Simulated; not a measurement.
# Angle-resolved view of monolayer HfSeS, part 2 of 4

Wanted: the bands by layer, the work function or ionisation potential, and valence spectra of monolayer HfSeS. Spin–orbit coupling is left out of the bands unless a step names it.

DFT, LDA, plane-wave PAW, default files, scalar-relativistic (the session's first sound run).

So far. Step 2 (The crystal that the slab is cut from): At this lattice the functional leaves a pressure of -3.7 GPa, which narrows the bands against the functional's own equilibrium.

## Step 3: Relaxation

System of this step: HfSeS. The cell holds 3 atoms: 1 Se, 1 Hf and 1 S. Its edges and angles: a = 3.702 Å, b = 3.702 Å, c = 17.972 Å, α = 90.0°, β = 90.0°, γ = 120.0°. It derives from HfSeS. How the cell was made: sheets cut from a layered crystal; 1 sheet. Regions: L1, 1 atom (1 Se); L2, 1 atom (1 Hf); L3, 1 atom (1 S). Vacuum lies along c.

Levels and vacuum steps follow bond lengths, so the atoms are relaxed first. A dipole correction cancels the field between unlike faces. A dispersion term is on. Its parameters are those fitted for PBE, a rough choice beside LDA, which binds strongly by itself.

Contents of input.yaml:

```yaml
crystal:
  lattice:
    - [3.702040766, 0.0, 0.0]
    - [-1.851020383, 3.206061349, 0.0]
    - [0.0, 0.0, 17.9724983246]
  atoms:
    - { symbol: Se, position: [0.333333333, 0.666666667, 0.582695746] }
    - { symbol: Hf, position: [0.0, 0.0, 0.493770724] }
    - { symbol: S, position: [0.666666667, 0.333333333, 0.417304254] }
kpoints:
  mp_grid: { grid: [6, 6, 1] }
scf:
  occupations: { method: fermi_dirac, width: 0.02 }
  n_extra_bands: 8
hamiltonian:
  xc: lda
  pseudopotentials: { kind: paw }
  dispersion: d3bj
output:
  forces: true
  write_potential: true
  volumetric_format: []
efield:
  axis: 3
  dipole_correction: true
relax:
  f_tol: 0.03
  max_steps: 45
```

Run with:

```sh
$ dft run input.yaml --threads 2 --pin off --max-ram 4096MiB --backend cpu --events-out ev --progress --plain --runs-dir out
```

Numbers of over 12 decimals in the logs are rounded to 6 here.

The program printed:

```text
Warning: the engine holds no damping parameters fitted to this dispersion correction and functional, so the run takes those fitted to pbe (hamiltonian.dispersion, under Limitations)
[...]
Crystal: 3 atoms, lattice volume = 213.315 Å³
Basis set: ecut = 420 eV, 4177 PW (Γ)
Bands: 32, of which v1, the nominal top of the filled ones, is band 24 counted from 1 (23 counted from 0)
Symmetry: 6 space group operations
[...]
k-points: 7 of 36 (time reversal used)
[...]
SCF iter   1: F=—  HF=-21734.539116 eV  |F-HF|=—  |Δ(HF+E_count)|=         —  Δρ=3.92e-3  dr2=8.24e-2  ethr=1.77e-3  p=0.010 e·Å  D=8.61e-3 V/Å  ΔV_dip=-0.15 eV  dr2_dipole=1.08e-2  V_vac-E_F(+/−)=5.57/5.73 eV  ⟨swp⟩=7.9  Hψ=1050  notcnv=0
efield: sawtooth ramp at fractional position 0.9500 (placed from the atoms, in the widest stretch of the axis that holds none; the zero of the levels goes with the place), width 0.1000; the density the first Hamiltonian is built on has a dipole p = 0.010 e·Å; the dipole correction subtracts the counter field D = 8.61e-3 V/Å, which shifts the + side's vacuum level by -0.15 eV against the − side's; the planar-averaged density in the ramp window peaks in size at 5.4e-5 e/Å³
[...]
SCF iter   2: F=—  HF=-21734.535731 eV  |F-HF|=—  |Δ(HF+E_count)|=   3.38e-3  Δρ=2.53e-3  dr2=7.18e-2  ethr=1.72e-4  p=-0.029 e·Å  D=-2.43e-2 V/Å  ΔV_dip=0.44 eV  dr2_dipole=2.12e-2  V_vac-E_F(+/−)=5.78/5.34 eV  ⟨swp⟩=3.3  Hψ=427  notcnv=0  defer=21
[...]
SCF iter   6: F=-21734.524642 eV  HF=-21734.524642 eV  |F-HF|=8.09e-8  |Δ(HF+E_count)|=   3.45e-6  Δρ=2.88e-5  dr2=2.10e-6  ethr=4.69e-8  p=-0.003 e·Å  D=-2.52e-3 V/Å  ΔV_dip=0.05 eV  dr2_dipole=1.37e-8  V_vac-E_F(+/−)=5.64/5.60 eV  ⟨swp⟩=11.6  Hψ=1965  notcnv=0
SCF 1 converged in 6 iterations: F = -21734.524642 eV  dr2 = 2.10e-6
[...]
relax step   1: F+E_penalty+E_count = -21734.52464178 eV  Δ(F+E_penalty+E_count) = +0.000e0 eV  max|allowed force component| = 4.191e-1 eV/Å  Δτ_max = 0.0000 Å  (6 SCF iters, dr2 threshold 2.25e-5 eV, accepted)
[...]
iter 1 solved again at ethr=1.07e-4 eV; its pass at ethr=3.10e-3 eV (dr2=5.13e-2 eV) is discarded
SCF iter   1: F=—  HF=-21734.511346 eV  |F-HF|=—  |Δ(HF+E_count)|=         —  Δρ=2.99e-3  dr2=6.09e-2  ethr=1.07e-4  p=-0.003 e·Å  D=-2.52e-3 V/Å  ΔV_dip=0.05 eV  dr2_dipole=3.37e-4  V_vac-E_F(+/−)=5.68/5.63 eV  ⟨swp⟩=2.0  Hψ=864  notcnv=0  defer=21
efield: sawtooth ramp at fractional position 0.9500 (handed on by an earlier solve), width 0.1000; the density the first Hamiltonian is built on has a dipole p = -0.003 e·Å; the dipole correction subtracts the counter field D = -2.52e-3 V/Å, which shifts the + side's vacuum level by +0.05 eV against the − side's; the planar-averaged density in the ramp window peaks in size at 8.8e-6 e/Å³
eigensolver tolerance schedule calibrated: the retry pair's looser diagonalisation under-reported the residual by θ = 0.16 (0.11/decade); ethr = c·dr2/N_el runs at the constant in force after the calibration composes with the one it found (an armed cap, an earlier calibration), c = 8.6e-2
[...]
SCF iter   2: F=—  HF=-21734.499644 eV  |F-HF|=—  |Δ(HF+E_count)|=   1.17e-2  Δρ=1.47e-3  dr2=9.86e-3  ethr=1.07e-4  p=0.004 e·Å  D=3.16e-3 V/Å  ΔV_dip=-0.06 eV  dr2_dipole=9.12e-4  V_vac-E_F(+/−)=5.48/5.54 eV  ⟨swp⟩=3.0  Hψ=305  notcnv=0  defer=21
[...]
SCF iter   6: F=-21734.497168 eV  HF=-21734.497169 eV  |F-HF|=4.57e-7  |Δ(HF+E_count)|=   9.25e-6  Δρ=4.94e-5  dr2=5.88e-6  ethr=1.98e-8  p=-0.002 e·Å  D=-1.95e-3 V/Å  ΔV_dip=0.04 eV  dr2_dipole=2.03e-7  V_vac-E_F(+/−)=5.59/5.55 eV  ⟨swp⟩=12.0  Hψ=2085  notcnv=0
SCF 2 converged in 6 iterations: F = -21734.497168 eV  dr2 = 5.88e-6
relax step   2: F+E_penalty+E_count = -21734.49716849 eV  Δ(F+E_penalty+E_count) = +2.747e-2 eV  max|allowed force component| = 8.470e-1 eV/Å  Δτ_max = 0.0976 Å  (6 SCF iters, dr2 threshold 1.10e-5 eV, rejected (line search))
SCF iter   1: F=—  HF=-21734.543886 eV  |F-HF|=—  |Δ(HF+E_count)|=         —  Δρ=1.88e-3  dr2=2.62e-2  ethr=4.65e-4  p=-0.002 e·Å  D=-1.95e-3 V/Å  ΔV_dip=0.04 eV  dr2_dipole=7.37e-4  V_vac-E_F(+/−)=5.56/5.53 eV  ⟨swp⟩=4.7  Hψ=522  notcnv=0  defer=21
[...]
SCF iter   8: F=-21734.538496 eV  HF=-21734.538496 eV  |F-HF|=1.46e-9  |Δ(HF+E_count)|=   3.85e-8  Δρ=1.97e-6  dr2=7.99e-9  ethr=1.97e-10  p=-0.005 e·Å  D=-4.63e-3 V/Å  ΔV_dip=0.08 eV  dr2_dipole=5.09e-10  V_vac-E_F(+/−)=5.64/5.56 eV  ⟨swp⟩=10.3  Hψ=1543  notcnv=0
SCF 3 converged in 8 iterations: F = -21734.538496 eV  dr2 = 7.99e-9
relax step   3: F+E_penalty+E_count = -21734.53849586 eV  Δ(F+E_penalty+E_count) = -1.385e-2 eV  max|allowed force component| = 6.507e-2 eV/Å  Δτ_max = 0.0374 Å  (8 SCF iters, accepted)
SCF iter   1: F=—  HF=-21734.538693 eV  |F-HF|=—  |Δ(HF+E_count)|=         —  Δρ=9.81e-5  dr2=8.89e-5  ethr=9.53e-7  p=-0.005 e·Å  D=-4.63e-3 V/Å  ΔV_dip=0.08 eV  dr2_dipole=2.47e-5  V_vac-E_F(+/−)=5.64/5.55 eV  ⟨swp⟩=2.6  Hψ=431  notcnv=0  defer=21
[...]
SCF iter   5: F=-21734.538652 eV  HF=-21734.538652 eV  |F-HF|=5.85e-9  |Δ(HF+E_count)|=   4.47e-8  Δρ=2.51e-6  dr2=1.56e-8  ethr=2.08e-10  p=-0.006 e·Å  D=-5.45e-3 V/Å  ΔV_dip=0.10 eV  dr2_dipole=1.08e-10  V_vac-E_F(+/−)=5.64/5.55 eV  ⟨swp⟩=10.1  Hψ=1547  notcnv=0
SCF 4 converged in 5 iterations: F = -21734.538652 eV  dr2 = 1.56e-8
relax step   4: F+E_penalty+E_count = -21734.53865224 eV  Δ(F+E_penalty+E_count) = -1.564e-4 eV  max|allowed force component| = 1.932e-2 eV/Å  Δτ_max = 0.0026 Å  (5 SCF iters, accepted)
NSCF: frozen V_eff on 7 k-points
the band table was solved once a step of the walk had ended and its energy, with any forces and stress, was formed, with the checks that follow a solve (1299 applications of the Hamiltonian). They found nothing against the state; the energy, forces and stress were not computed again (output.eigenvalues in the input reference)
WARN: The output density's exchange-correlation potential varies sharply where the density is thin. Do not read a vacuum level from v_tot or v_xc, or from such a field of the output density. On a cell that repeats whose density bears no net charge and no dipole along the vacuum's axis use v_es (v_loc + v_h of the components); under efield.dipole_correction with no amplitude use v_es + v_field, which holds any externa [...]
SCF converged after 5 iterations
Free energy (F): -21734.538652 eV
[...]
Internal energy: -21734.538652 eV  (E = F + TS)
E sigma→0 (E₀):  -21734.538652 eV
Fermi energy:    -0.370441 eV
Dipole field:    D = -0.005431 V/Å  (p = -0.006403 e·Å, saw-weighted, corrected)
Work function:   Φ+ = 5.6433 eV   Φ− = 5.5456 eV
Levels:          The Fermi level and band energies are counted from a zero that moves with the ramp; work functions are not
[...]
--- Forces (eV/Å), atoms counted from 1 ---
  atom   1  Se    -0.00000000     0.00000000     0.01017257
  atom   2  Hf     0.00000000    -0.00000000    -0.01941126
  atom   3  S      0.00000000    -0.00000000     0.00895380
  max |Σ_I F_I| component: 2.85e-4 eV/Å
--- Band table (eV; the first three rows and the last of 7) ---
  k-point 0: bands = [... 20 lower, -3.8471, -1.8954, -0.7873, -0.7873, 0.6926, 0.6926, 1.4920, 3.8317, ... 4 higher]
  k-point 1: bands = [... 20 lower, -3.7060, -2.4888, -1.4623, -1.4542, 0.6131, 1.5222, 2.0745, 3.5660, ... 4 higher]
  k-point 2: bands = [... 20 lower, -3.5895, -3.5674, -1.9475, -1.8558, 0.1872, 2.2979, 2.5530, 4.3375, ... 4 higher]
  k-point 6: bands = [... 20 lower, -4.4182, -2.9536, -2.8631, -2.7831, 1.3216, 2.1226, 2.4498, 4.4305, ... 4 higher]
--- Relaxed structure (4 steps of the walk, 3 accepted, 0 SCFs on fresh bases) ---
  F+E_penalty+E_count = -21734.53865224 eV   max|allowed force component| = 1.932e-2 eV/Å
  atoms:
    - { symbol: Se, position: [0.333333, 0.666667, 0.580799] }
    - { symbol: Hf, position: [0, 0, 0.493626] }
    - { symbol: S, position: [0.666667, 0.333333, 0.419347] }
```

Elapsed: 3 s, on 2 threads of AMD EPYC 9R45, shared host; peak memory 0.5 GiB.

Step by step:

```csv
step,energy less that of the first step (eV),largest force component (eV/Å)
1,0.0000,0.4191
2,0.0275,0.8470
3,-0.0139,0.0651
4,-0.0140,0.0193
```

Relaxation step 2 was tried and not accepted.

Forces are held to the 6 operations that the run works with; a distortion that breaks them can't arise in this run.

The atoms that moved most (Å):

```csv
atom,dx,dy,dz,length
S3,0.000,0.000,0.037,0.037
Se1,0.000,0.000,-0.034,0.034
```

Final coordinates:

```
Se Hf S
1.0
     3.70204    0.00000    0.00000
    -1.85102    3.20606    0.00000
     0.00000    0.00000   17.97250
Se Hf S
1 1 1
Direct
  0.33333 0.66667 0.58080
  0.00000 0.00000 0.49363
  0.66667 0.33333 0.41935
```

Numbers from this step:

```
free energy                                                         : -21734.5387 eV
Fermi energy                                                        : -0.3704 eV
gap on the k-mesh                                                   : 0.8420 eV
ionisation potential, upper face                                    : 6.060 eV
upper vacuum level less the lowest empty level (Kohn–Sham affinity) : 5.218 eV
ionisation potential, lower face                                    : 5.963 eV
```

The relaxation ends 4.7 meV an atom lower, with a largest force component of 0.019 eV/Å.

## Step 4: Bands by layer

The main run: bands along the zone's path, the projected DOS and the planar potential.

Contents of input.yaml:

```yaml
crystal:
  lattice:
    - [3.7020407659, 0.0, 0.0]
    - [-1.8510203829, 3.2060613491, 0.0]
    - [0.0, 0.0, 17.9724983246]
  atoms:
    - { symbol: Se, position: [0.3333333333, 0.6666666667, 0.5807985753] }
    - { symbol: Hf, position: [0.0, 0.0, 0.4936256141] }
    - { symbol: S, position: [0.6666666667, 0.3333333333, 0.4193465346] }
kpoints:
  mp_grid: { grid: [12, 12, 1] }
scf:
  occupations: { method: fermi_dirac, width: 0.02 }
  n_extra_bands: 8
hamiltonian:
  xc: lda
  pseudopotentials: { kind: paw }
output:
  forces: true
  write_potential: true
  volumetric_format: []
  efg: { contact_densities: true }
  dos:
    projected: true
    de: 0.05
    e_range: [-30, 12]
    method: { smearing: { sigma: 0.12, scheme: gaussian } }
  eigenstates:
    kpoints:
      - [0.33333333, 0.33333333, 0.0]
      - [0.31666667, 0.31666667, 0.0]
      - [0.3, 0.3, 0.0]
      - [0.28333333, 0.28333333, 0.0]
      - [0.26666667, 0.26666667, 0.0]
      - [0.25, 0.25, 0.0]
      # [... 40 more points ...]
      - [0.36666667, 0.26666667, 0.0]
      - [0.35, 0.3, 0.0]
    e_range: [-8.0, 6.0]
    unfold:
      supercell_matrix: [[1, 0, 0], [0, 1, 0], [0, 0, 1]]
      layers:
        axis: 3
        edges: [0.194742, 0.436421, 0.455537, 0.544463, 0.563579, 0.805258]
efield:
  axis: 3
  dipole_correction: true
```

The program printed:

```text
[...]
Crystal: 3 atoms, lattice volume = 213.315 Å³
Basis set: ecut = 420 eV, 4177 PW (Γ)
Bands: 32, of which v1, the nominal top of the filled ones, is band 24 counted from 1 (23 counted from 0)
Symmetry: 6 space group operations
[...]
k-points: 19 of 144 (time reversal used)
[...]
SCF iter   1: F=—  HF=-21733.845566 eV  |F-HF|=—  |Δ(HF+E_count)|=         —  Δρ=4.02e-3  dr2=7.70e-2  ethr=1.77e-3  p=0.004 e·Å  D=3.55e-3 V/Å  ΔV_dip=-0.06 eV  dr2_dipole=7.12e-3  V_vac-E_F(+/−)=5.60/5.67 eV  ⟨swp⟩=8.1  Hψ=2919  notcnv=0
[...]
SCF iter   7: F=-21733.831135 eV  HF=-21733.831135 eV  |F-HF|=3.10e-8  |Δ(HF+E_count)|=   3.78e-7  Δρ=6.64e-6  dr2=9.21e-8  ethr=2.08e-10  p=-0.006 e·Å  D=-4.94e-3 V/Å  ΔV_dip=0.09 eV  dr2_dipole=3.80e-10  V_vac-E_F(+/−)=5.64/5.55 eV  ⟨swp⟩=18.2  Hψ=5364  notcnv=0
SCF 1 converged in 7 iterations: F = -21733.831135 eV  dr2 = 9.21e-8
[...]
efield: sawtooth ramp at fractional position 0.9501 (kept from the solve that this one continues, or follows in the run), width 0.1000; the density the first Hamiltonian is built on has a dipole p = -0.006 e·Å; the dipole correction subtracts the counter field D = -4.94e-3 V/Å, which shifts the + side's vacuum level by +0.09 eV against the − side's; the planar-averaged density in the ramp window peaks in size at 7.0e-6 e/Å³
[...]
SCF converged after 7 iterations
Free energy (F): -21733.831135 eV
[...]
Internal energy: -21733.831135 eV  (E = F + TS)
E sigma→0 (E₀):  -21733.831135 eV
Fermi energy:    -0.375141 eV
Dipole field:    D = -0.004911 V/Å  (p = -0.005789 e·Å, saw-weighted, corrected)
Work function:   Φ+ = 5.6434 eV   Φ− = 5.5551 eV
[...]
--- Forces (eV/Å), atoms counted from 1 ---
  atom   1  Se     0.00000000     0.00000000     0.10897540
  atom   2  Hf     0.00000000    -0.00000000    -0.04087136
  atom   3  S      0.00000000    -0.00000000    -0.06846541
  max |Σ_I F_I| component: 3.61e-4 eV/Å
[...]
atom   1  Se V_zz =    -3.439913   η = 0.0000   by run symmetry: allowed
            electrostatic potential = -4701.389774 V   contact ρ = 261624.484194 e/Å³
  atom   2  Hf V_zz =    -2.655855   η = 0.0000   by run symmetry: allowed
            electrostatic potential = -14162.887555 V   contact ρ = 7500186.312553 e/Å³
  atom   3  S  V_zz =    -0.726497   η = 0.0000   by run symmetry: allowed
            electrostatic potential = -1625.432116 V   contact ρ = 19603.669112 e/Å³
--- Band table (eV; the first three rows and the last of 19) ---
  k-point 0: bands = [... 20 lower, -3.8468, -1.9002, -0.7950, -0.7950, 0.6994, 0.6994, 1.4993, 3.8313, ... 4 higher]
  k-point 1: bands = [... 20 lower, -3.8061, -1.7485, -1.3816, -1.0436, 0.7564, 0.9923, 1.7115, 3.9601, ... 4 higher]
  k-point 2: bands = [... 20 lower, -3.7055, -2.4931, -1.4676, -1.4595, 0.6188, 1.5266, 2.0798, 3.5684, ... 4 higher]
  k-point 18: bands = [... 20 lower, -4.4236, -2.9534, -2.8678, -2.7887, 1.3293, 2.1265, 2.4540, 4.4331, ... 4 higher]
```

Run time: 8.7 s. Hardware: 2 threads; peak memory 0.64 GiB; 16 s of CPU time.

This step gave:

* free energy: -21733.8311 eV
* Fermi energy: -0.3751 eV
* gap on the k-mesh: 0.8546 eV
* zero of energy: valence-band maximum
* share of occupied states in no projected shell: 0.0046 of the occupied states in the window
* ionisation potential, upper face: 6.063 eV
* upper vacuum level less the lowest empty level (Kohn–Sham affinity): 5.209 eV
* ionisation potential, lower face: 5.974 eV

A(k,E), total over k along the path and E. Zero: valence-band maximum.

Ten even steps from '0' (0.03 eV⁻¹) to '9' (2.84 eV⁻¹), each cell a mean:
```
334322555687578422342111123333
001123444422322444310000000000
111123211100000111112232222111
655432343210001134577666777666
444443222343234455321111111334
444445566644445531000000001344
000112233467876443211000133100
000000000011211112333333320000
000000000012321000000111000000
000000112257675322100000000000
000123446884347777653222100000
123432343422322422356777753211
986444334100000132111222356789
456765542111111125555666677654
224555554567777544565556545532
775555666432122456544433344577
754454333443334443442100011256
112110000011111000013322233321
000000000000000000000123221000
000000000000000000000000000000
000000000000000000000000000000
000000000000000000000000000000
```
Columns: k along the path (Å⁻¹) from 0 to 2.68; rows upwards: E (eV) from -7.28 to 5.14.

A(k,E), top over k along the path and E. Zero: valence-band maximum.

Ten even steps from '0' (0.01 eV⁻¹) to '9' (0.99 eV⁻¹), each cell a mean:
```
122111233466466411121110112221
000011222222222222100000000000
000000100000000000000000000000
211000111100000012221100001122
111221101121112222100000000011
001112222211111110000000000110
000000111111111111000000011000
000000000000100000111111100000
000000000012421000000000000000
000000112258786322100000000000
000124446884347877753222100000
123442443422222422357888864321
985455323100000132111222356689
456653331000000014433333346654
122223321112221111343333322221
543333322110000122233322233345
322221112222122222211000000123
001000000000000000001111112110
000000000000000000000011110000
000000000000000000000000000000
000000000000000000000000000000
000000000000000000000000000000
```
Columns: k along the path (Å⁻¹) from 0 to 2.68; rows upwards: E (eV) from -7.28 to 5.14.

A(k,E), middle over k along the path and E. Zero: valence-band maximum.

Ten even steps from '_' (0.01 eV⁻¹) to '@' (1.62 eV⁻¹), each cell a mean:
```
------::::::====--------::----::....::--....______..::------
____....::--------::..........::----::..____________________
....::::----::..________________........::--====----::::....
##****++==--------..__________..::--++##%%@@@@@@@@@@@@%%####
====++====--::..::::::::....::--==++==::............::--====
============++++**++==------====::..________________..--====
______....::::::--==**%%%%%%**==--::....__________::::....__
______________________............::::----::::::::..________
______________________......________________________________
__________________..::::..::::....__________________________
__________......::----......--------::::....________________
____..........::..................__..::::--------::....____
====::::::::......______________..________........::----====
::::------::::::..................::::::----------------::::
....::::::----::----==++++++++==--::------::::::::::::::....
------::----======--::......::::--==--::::............::----
::::::::::::::::::----::::::------::::::..____________..::::
______________________......____________................____
____________________________________________........________
____________________________________________________________
____________________________________________________________
____________________________________________________________
```
Columns: k along the path (Å⁻¹) from 0 to 2.68; rows upwards: E (eV) from -7.28 to 5.14.

[end of part 2 of 4]

[Logs are printed without paths, hosts, clocks, repeated set-up lines and the standing remarks that a program may print on its own settings, such as how far it seeks lower states.]

[Hosts, paths, dates, database ids (printed as entryN), source tags and the programs' standing remarks are cut or masked in the printed files.]

[Maps of the electrostatic potential energy from the program leave out the sawtooth potential of an applied field or a dipole correction, so their vacuum need not be flat; work functions include it.]
